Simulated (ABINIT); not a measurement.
# SrNiF6 (R-3m): G0W0 on several meshes in ABINIT

How does the mesh move the gap of SrNiF6 (R-3m)?

Program: ABINIT 10.8.3. Level of theory: LDA and many-body steps on it, plane waves. Results are calculated unless marked as measured.

## 1. The starting structure

The structure is trigonal, space group R-3m (No. 166). Conventional cell: a = 7.074 Å, b = 7.074 Å, c = 6.656 Å, α = 90.00°, β = 90.00°, γ = 120.00°. Sr has 12 F at 2.61 to 2.72 Å nearest. Ni has 6 F at 1.80 Å nearest. Nearest to F lie 1 Ni at 1.80 Å and 2 Sr at 2.61 to 2.72 Å. Farther neighbours and most contacts between anions are not listed.

The cell and positions come from the Crystallography Open Database and are kept as given unless a step says otherwise.

## 2. Empty states on the mesh, 2×2×2 mesh, 209 bands

This step: ABINIT 10.8.3; DFT, LDA, plane waves, norm-conserving pseudopotentials.

The sums over transitions need many empty states on a uniform mesh; this step solves for them.

The input, run.abi:

```
acell 3*1.0 Angstrom
rprim 
  3.536999999979 2.042087902112 2.218666666700
  -3.536999999979 2.042087902112 2.218666666700
  -0.000000000000 -4.084175804224 2.218666666700
ntypat 3
znucl 38 28 9
natom 8
typat 1 2 3 3 3 3 3 3
xred 
  0.500000000000 0.500000000000 0.500000000000
  0.000000000000 0.000000000000 0.000000000000
  0.276000000000 0.916000000000 0.276000000000
  0.276000000000 0.276000000000 0.916000000000
  0.916000000000 0.276000000000 0.276000000000
  0.724000000000 0.084000000000 0.724000000000
  0.084000000000 0.724000000000 0.724000000000
  0.724000000000 0.724000000000 0.084000000000
pp_dirpath "pseudos"
pseudos "Sr.upf, Ni.upf, F.upf"
ecut 45
ngkpt 2 2 2
nshiftk 1
shiftk 0 0 0
kptopt 1
chksymbreak 0
iscf -2
irdden 1
istwfk *1
nband 209
nbdbuf 18
tolwfr 1e-09
nstep 60
prtvol 0
indata_prefix "in"
outdata_prefix "out"
tmpdata_prefix "tmp"
```

Run with:

```console
OMP_NUM_THREADS=1 mpirun -n 4 abinit run.abi > log
```

Numbers of over 12 decimals in the logs are rounded to 6 here.

The log of the run:

```text
.Version 10.8.3 of ABINIT. v10.8.2 released Aug 2026.

 Symmetries : space group R-3 m (#166); Bravais hR (rhombohedral)
[... echo of the input left out ...]
== DATASET  1 ==================================================================
-   mpi_nproc: 4, omp_nthreads: 1 (-1 if OMP is not activated)

--- !DatasetInfo
iteration_state: {dtset: 1, }
dimensions: {natom: 8, nkpt: 4, mband: 209, nsppol: 1, nspinor: 1, nspden: 1, mpw: 9384, }
cutoff_energies: {ecut:  45.0, pawecutdg:  -1.0, }
[...]
2.82221    2.83939    2.83939    2.85743    2.86349    2.86681    2.88589    2.89814
   2.89814    2.89852    2.90220    2.93295    2.93295    3.02078    3.02170    3.02948
   3.03727
 prteigrs : prtvol=0 or 1, do not print more k-points.

== END DATASET(S) ==============================================================
================================================================================

 -outvars: echo values of variables after computation  --------
            nband         209
             nkpt           4
          spgroup         166
 [... the other variables as echoed above ...]

 Calculation completed.
```

The job ended after 2.1 min (4 MPI ranks of Arm Neoverse N1, shared host; peak memory 0.54 GiB).

This step gave:

- gap: 0.9919 eV
- k of the valence top: 0.5, 0.5, 0
- k of the conduction bottom: 0, 0, 0
- least direct gap: 0.9984 eV
- k points computed: 4
- lowest point of the top converged band, above the valence top: 74.8765 eV

On this mesh the gap is 0.992 eV.

The density comes from a self-consistent run that is not shown.

## 3. Screening, 2×2×2 mesh, 98 bands, screening to 114.3 eV

The RPA dielectric matrix is built and inverted for each q.

This step: RPA screening on LDA, plane waves, norm-conserving pseudopotentials.

Edit run.abi of step 2 so:

```diff
@@ -26,10 +26,11 @@
 chksymbreak 0
-iscf -2
-irdden 1
 istwfk *1
-nband 209
-nbdbuf 18
-tolwfr 1e-09
-nstep 60
-prtvol 0
+occopt 1
+irdwfk 1
+optdriver 3
+nband 98
+ecuteps 4.2
+inclvkb 2
+awtr 1
+symchi 1
 indata_prefix "in"
```

The log of the run:

```text
.Version 10.8.3 of ABINIT. v10.8.2 released Aug 2026.

 Symmetries : space group R-3 m (#166); Bravais hR (rhombohedral)
[... echo of the input left out ...]
== DATASET  1 ==================================================================
-   mpi_nproc: 4, omp_nthreads: 1 (-1 if OMP is not activated)

--- !DatasetInfo
iteration_state: {dtset: 1, }
dimensions: {natom: 8, nkpt: 4, mband: 98, nsppol: 1, nspinor: 1, nspden: 1, mpw: 9384, }
cutoff_energies: {ecut:  45.0, pawecutdg:  -1.0, }
electrons: {nelect:   7.00000000E+01, charge:   0.00000000E+00, occopt:   1.00000000E+00, tsmear:   1.00000000E-02, }

 SCREENING: Calculation of the susceptibility and dielectric matrices

 Based on a program developped by R.W. Godby, V. Olevano, G. Onida, and L. Reining.
 Incorporated in ABINIT by V. Olevano, G.-M. Rignanese, and M. Torrent.
.Using double precision arithmetic ; gwpc =  8

[... cell and pseudopotentials left out ...]
--------------------------------------------------------------------------------

 ==== K-mesh for the wavefunctions ====
 Number of points in the irreducible wedge :     4
[... list of points left out ...]
 Together with 12 symmetry operations and time-reversal symmetry
 yields     8 points in the full Brillouin Zone.

 ==== Q-mesh for the screening function ====
 Number of points in the irreducible wedge :     4
[... list of points left out ...]
 Together with 12 symmetry operations and time-reversal symmetry
 yields     8 points in the full Brillouin Zone.

 setmesh: FFT mesh size selected  =    36x   36x   36
          total number of points  =        46656

 vcoul_init : cutoff-mode = AUXILIARY_FUNCTION
 q-points for optical limit:   1
     1)      0.000010    0.000020    0.000030

- screening: taking advantage of time-reversal symmetry
- Maximum band index for partially occupied states nbvw = 35
- Remaining bands to be divided among processors   nbcw = 63
- Number of bands treated by each node ~15

 Number of electrons calculated from density =   70.0000; Expected =   70.0000
 average of density, n =  0.107882
 r_s =    1.3031
 omega_plasma =   31.6833 [eV]

 calculating chi0 at frequencies [eV] :
  1    0.000000E+00    0.000000E+00
  2    0.000000E+00    3.168326E+01

--------------------------------------------------------------------------------
  q-point number  1        q = ( 0.000000, 0.000000, 0.000000) [r.l.u.]
--------------------------------------------------------------------------------
[... chi0 elements left out ...]
 For q-point:  0.000010 0.000020 0.000030
  dielectric constant =   3.6655
  dielectric constant without local fields =   4.5786

  Average fulfillment of the sum rule on Im[epsilon] for q-point    1 :     31.72  [%]
[... wings left out ...]
  q-point number  2        q = ( 0.500000, 0.000000, 0.000000) [r.l.u.]
--------------------------------------------------------------------------------
[... chi0 elements left out ...]
  Average fulfillment of the sum rule on Im[epsilon] for q-point    2 :     38.39  [%]

 [... 2 further q-points ...]
```

Wall time 51 s (4 MPI ranks); peak memory 1.3 GiB; 3.4 min of CPU time.

Numbers from this step:

```yaml
eps_infinity_with_local_fields_on_this_mesh_along_the_program_s_q_direction: 3.666
the_same_without_local_fields: 4.579
plasma_frequency: 31.68 eV
plane_waves_in_the_screening_matrix: 255
```

Local fields lower ε∞ by 20 %. On a Γ-centred mesh this coarse the value itself is usually too large, while a short band sum pulls it down.

## 4. 2×2×2

The self-energy is evaluated for the states that the input lists, and the levels follow from it, in one-shot runs by the linearised quasiparticle equation.

This step: G0W0 on LDA, plane waves, norm-conserving pseudopotentials.

Edit run.abi of step 3 so:

```diff
@@ -29,8 +29,17 @@
 irdwfk 1
-optdriver 3
+optdriver 4
 nband 98
+gwcalctyp 0
+ecutsigx 45
+symsigma 1
+nkptgw 2
+kptgw 
+  0.5000000000 0.5000000000 0.0000000000
+  0.0000000000 0.0000000000 0.0000000000
+bdgw 
+  34 37
+  34 37
 ecuteps 4.2
-inclvkb 2
-awtr 1
-symchi 1
+irdscr 1
+ppmodel 1
 indata_prefix "in"
```

The log of the run:

```text
.Version 10.8.3 of ABINIT. v10.8.2 released Aug 2026.

 Symmetries : space group R-3 m (#166); Bravais hR (rhombohedral)
[... echo of the input left out ...]
== DATASET  1 ==================================================================
-   mpi_nproc: 4, omp_nthreads: 1 (-1 if OMP is not activated)

--- !DatasetInfo
iteration_state: {dtset: 1, }
dimensions: {natom: 8, nkpt: 4, mband: 98, nsppol: 1, nspinor: 1, nspden: 1, mpw: 9384, }
cutoff_energies: {ecut:  45.0, pawecutdg:  -1.0, }
electrons: {nelect:   7.00000000E+01, charge:   0.00000000E+00, occopt:   1.00000000E+00, tsmear:   1.00000000E-02, }

 SIGMA: Calculation of the GW corrections

 Based on a program developped by R.W. Godby, V. Olevano, G. Onida, and L. Reining.
 Incorporated in ABINIT by V. Olevano, G.-M. Rignanese, and M. Torrent.
.Using double precision arithmetic ; gwpc =  8

[... cell and pseudopotentials left out ...]
--------------------------------------------------------------------------------

 ==== K-mesh for the wavefunctions ====
 Number of points in the irreducible wedge :     4
[... list of points left out ...]
 Together with 12 symmetry operations and time-reversal symmetry
 yields     8 points in the full Brillouin Zone.

 ==== Q-mesh for screening function ====
 Number of points in the irreducible wedge :     4
[... list of points left out ...]
 Together with 12 symmetry operations and time-reversal symmetry
 yields     8 points in the full Brillouin Zone.

 vcoul_init : cutoff-mode = AUXILIARY_FUNCTION
 q-points for optical limit:   1
     1)      0.000010    0.000020    0.000030
 setmesh: FFT mesh size selected  =    54x   54x   54
          total number of points  =       157464

 Number of electrons calculated from density =   70.0000; Expected =   70.0000
 average of density, n =  0.107882
 r_s =    1.3031
 omega_plasma =   31.6833 [eV]

 === KS Band Gaps ===
  >>>> For spin  1
   Minimum direct gap =   0.9983 [eV], located at k-point      :   0.5000  0.5000  0.0000
   Fundamental gap    =   0.9920 [eV], Top of valence bands at :   0.5000  0.5000  0.0000
                                       Bottom of conduction at :   0.0000  0.0000  0.0000
 SIGMA fundamental parameters:
 PLASMON POLE MODEL  1
 number of plane-waves for SigmaX                 9349
 number of plane-waves for SigmaC and W            255
 number of plane-waves for wavefunctions          9349
 number of bands                                    98
 number of independent spin polarizations            1
 number of spinorial components                      1
 number of k-points in IBZ                           4
 number of q-points in IBZ                           4
 number of symmetry operations                      12
 number of k-points in BZ                            8
 number of q-points in BZ                            8
 number of frequencies for dSigma/dE                 9
 frequency step for dSigma/dE [eV]                0.25
 number of omega for Sigma on real axis              0
 max omega for Sigma on real axis  [eV]           0.00
 zcut for avoiding poles [eV]                     0.10

 EPSILON^-1 parameters (SCR file):
 dimension of the eps^-1 matrix on file            255
 dimension of the eps^-1 matrix used               255
 number of plane-waves for wavefunctions          9349
 number of bands                                    98
 number of q-points in IBZ                           4
 number of frequencies                               2
 number of real frequencies                          1
 number of imag frequencies                          1

 matrix elements of self-energy operator (all in [eV])

 Perturbative Calculation

--- !SelfEnergy_ee
iteration_state: {dtset: 1, }
kpoint     : [   0.500,    0.500,    0.000, ]
spin       : 1
KS_gap     :    0.998
QP_gap     :    3.475
Delta_QP_KS:    2.477
data: !SigmaeeData |
     Band     E0 <VxcDFT>   SigX SigC(E0)      Z dSigC/dE  Sig(E)    E-E0       E
       34   0.848 -28.619 -36.983   7.884   0.719  -0.391 -28.964  -0.345   0.503
       35   1.426 -27.598 -36.027   7.740   0.737  -0.358 -28.105  -0.507   0.918
       36   2.424 -28.643 -23.759  -2.209   0.736  -0.358 -26.673   1.970   4.394
       37   2.867 -28.851 -23.977  -2.157   0.729  -0.372 -26.871   1.980   4.847

--- !SelfEnergy_ee
iteration_state: {dtset: 1, }
kpoint     : [   0.000,    0.000,    0.000, ]
spin       : 1
KS_gap     :    1.370
QP_gap     :    4.123
Delta_QP_KS:    2.753
data: !SigmaeeData |
     Band     E0 <VxcDFT>   SigX SigC(E0)      Z dSigC/dE  Sig(E)    E-E0       E
       34   0.940 -28.728 -37.262   8.005   0.722  -0.385 -29.110  -0.382   0.558
       35   1.048 -23.481 -31.463   6.959   0.759  -0.318 -24.257  -0.776   0.272
       36   2.418 -28.617 -23.697  -2.237   0.737  -0.358 -26.640   1.977   4.395
       37   2.418 -28.617 -23.697  -2.237   0.737  -0.358 -26.640   1.977   4.395

== END DATASET(S) ==============================================================
================================================================================

 -outvars: echo values of variables after computation  --------
           etotal      0.0000000000E+00
            nband          98
             nkpt           4
          spgroup         166
 [... the other variables as echoed above ...]

 Calculation completed.
```

Wall time 12 s (4 MPI ranks); peak memory 0.98 GiB; 50 s of CPU time.

This step gave:

```yaml
g0w0_gap_on_the_points_computed: 3.476 eV
starting_gap_on_the_mesh: 0.9919 eV
k_of_the_valence_top: 0.5, 0.5, 0
k_of_the_conduction_bottom: 0.5, 0.5, 0
z_at_the_valence_top: 0.737
z_at_the_conduction_bottom: 0.736
least_direct_g0w0_gap_on_the_computed_points: 3.476 eV
```

The gap on the mesh goes from 0.99 eV to 3.48 eV, a correction of +2.48 eV.

## 5. Empty states on the mesh, 4×4×4 mesh, 106 bands

This step: DFT, LDA, plane waves, norm-conserving pseudopotentials.

Edit run.abi of step 4 so:

```diff
@@ -21,3 +21,3 @@
 ecut 45
-ngkpt 2 2 2
+ngkpt 4 4 4
 nshiftk 1
@@ -26,20 +26,10 @@
 chksymbreak 0
+iscf -2
+irdden 1
 istwfk *1
-occopt 1
-irdwfk 1
-optdriver 4
-nband 98
-gwcalctyp 0
-ecutsigx 45
-symsigma 1
-nkptgw 2
-kptgw 
-  0.5000000000 0.5000000000 0.0000000000
-  0.0000000000 0.0000000000 0.0000000000
-bdgw 
-  34 37
-  34 37
-ecuteps 4.2
-irdscr 1
-ppmodel 1
+nband 106
+nbdbuf 8
+tolwfr 1e-09
+nstep 60
+prtvol 0
 indata_prefix "in"
```

The log of the run:

```text
.Version 10.8.3 of ABINIT. v10.8.2 released Aug 2026.

 Symmetries : space group R-3 m (#166); Bravais hR (rhombohedral)
[... echo of the input left out ...]
== DATASET  1 ==================================================================
-   mpi_nproc: 4, omp_nthreads: 1 (-1 if OMP is not activated)

--- !DatasetInfo
iteration_state: {dtset: 1, }
dimensions: {natom: 8, nkpt: 13, mband: 106, nsppol: 1, nspinor: 1, nspden: 1, mpw: 9384, }
cutoff_energies: {ecut:  45.0, pawecutdg:  -1.0, }
[...]
1.41254    1.45993    1.49651    1.52797    1.52797    1.53166    1.54711    1.54711
   1.56013    1.56872    1.56872    1.59918    1.59918    1.64541    1.69038    1.69510
   1.69535    1.73612
 prteigrs : prtvol=0 or 1, do not print more k-points.

== END DATASET(S) ==============================================================
================================================================================

 -outvars: echo values of variables after computation  --------
            nband         106
             nkpt          13
          spgroup         166
 [... the other variables as echoed above ...]

 Calculation completed.
```

Elapsed: 3.1 min, on 4 MPI ranks; peak memory 0.55 GiB.

Numbers from this step:

```
gap                                                           : 0.9919 eV
k of the valence top                                          : 0.5, 0.5, 0
k of the conduction bottom                                    : 0, 0, 0
least direct gap                                              : 0.9984 eV
k points computed                                             : 13
lowest point of the top converged band, above the valence top : 41.26 eV
```

On this mesh the gap is 0.992 eV.

## 6. Screening, 4×4×4 mesh, 98 bands, screening to 114.3 eV

This step: RPA screening on LDA, plane waves, norm-conserving pseudopotentials.

Edit run.abi of step 5 so:

```diff
@@ -26,10 +26,11 @@
 chksymbreak 0
-iscf -2
-irdden 1
 istwfk *1
-nband 106
-nbdbuf 8
-tolwfr 1e-09
-nstep 60
-prtvol 0
+occopt 1
+irdwfk 1
+optdriver 3
+nband 98
+ecuteps 4.2
+inclvkb 2
+awtr 1
+symchi 1
 indata_prefix "in"
```

The log of the run:

```text
.Version 10.8.3 of ABINIT. v10.8.2 released Aug 2026.

 Symmetries : space group R-3 m (#166); Bravais hR (rhombohedral)
[... echo of the input left out ...]
== DATASET  1 ==================================================================
-   mpi_nproc: 4, omp_nthreads: 1 (-1 if OMP is not activated)

--- !DatasetInfo
iteration_state: {dtset: 1, }
dimensions: {natom: 8, nkpt: 13, mband: 98, nsppol: 1, nspinor: 1, nspden: 1, mpw: 9384, }
cutoff_energies: {ecut:  45.0, pawecutdg:  -1.0, }
electrons: {nelect:   7.00000000E+01, charge:   0.00000000E+00, occopt:   1.00000000E+00, tsmear:   1.00000000E-02, }

 SCREENING: Calculation of the susceptibility and dielectric matrices

 Based on a program developped by R.W. Godby, V. Olevano, G. Onida, and L. Reining.
 Incorporated in ABINIT by V. Olevano, G.-M. Rignanese, and M. Torrent.
.Using double precision arithmetic ; gwpc =  8

[... cell and pseudopotentials left out ...]
--------------------------------------------------------------------------------

 ==== K-mesh for the wavefunctions ====
 Number of points in the irreducible wedge :    13
[... list of points left out ...]
 Together with 12 symmetry operations and time-reversal symmetry
 yields    64 points in the full Brillouin Zone.

 ==== Q-mesh for the screening function ====
 Number of points in the irreducible wedge :    13
[... list of points left out ...]
 Together with 12 symmetry operations and time-reversal symmetry
 yields    64 points in the full Brillouin Zone.

 setmesh: FFT mesh size selected  =    36x   36x   36
          total number of points  =        46656

 vcoul_init : cutoff-mode = AUXILIARY_FUNCTION
 q-points for optical limit:   1
     1)      0.000010    0.000020    0.000030

- screening: taking advantage of time-reversal symmetry
- Maximum band index for partially occupied states nbvw = 35
- Remaining bands to be divided among processors   nbcw = 63
- Number of bands treated by each node ~15

 Number of electrons calculated from density =   70.0000; Expected =   70.0000
 average of density, n =  0.107882
 r_s =    1.3031
 omega_plasma =   31.6833 [eV]

 calculating chi0 at frequencies [eV] :
  1    0.000000E+00    0.000000E+00
  2    0.000000E+00    3.168326E+01

--------------------------------------------------------------------------------
  q-point number  1        q = ( 0.000000, 0.000000, 0.000000) [r.l.u.]
--------------------------------------------------------------------------------
[... chi0 elements left out ...]
 For q-point:  0.000010 0.000020 0.000030
  dielectric constant =   3.7994
  dielectric constant without local fields =   4.6702

  Average fulfillment of the sum rule on Im[epsilon] for q-point    1 :     31.69  [%]
[... wings left out ...]
  q-point number  2        q = ( 0.250000, 0.000000, 0.000000) [r.l.u.]
--------------------------------------------------------------------------------
[... chi0 elements left out ...]
  Average fulfillment of the sum rule on Im[epsilon] for q-point    2 :     43.08  [%]

 [... 11 further q-points ...]
```

The job ended after 8 min (4 MPI ranks; peak memory 2.9 GiB).

Numbers from this step:

| Quantity | Value |
| --- | --- |
| ε∞ with local fields, on this mesh, along the program's q direction | 3.799 |
| the same without local fields | 4.670 |
| plasma frequency | 31.68 eV |
| plane waves in the screening matrix | 255 |

(Continued in part 2 of 2.)

[Paths, hosts, dates, memory and timing lines, banners, echoed tables and standing remarks are left out of the program output.]

[Logs are printed without paths, hosts, clocks, repeated set-up lines and the standing remarks that a program may print on its own settings, such as how far it seeks lower states.]

[Runs of the session that timed out or met a known fault of the program may be left out.]

[Hosts, paths, dates, database ids (printed as entryN), source tags and the programs' standing remarks are cut or masked in the printed files.]

[G0W0 gaps are taken among the corrected bands and points alone; a level outside them can change the order at an edge.]

[Where the unnamed code stands beside ABINIT at settings called matched, ABINIT's density can come from a denser mesh and the files from another edition; pairs whose starting gaps differed by over 0.03 eV were left out, so agreement reads better than it is.]
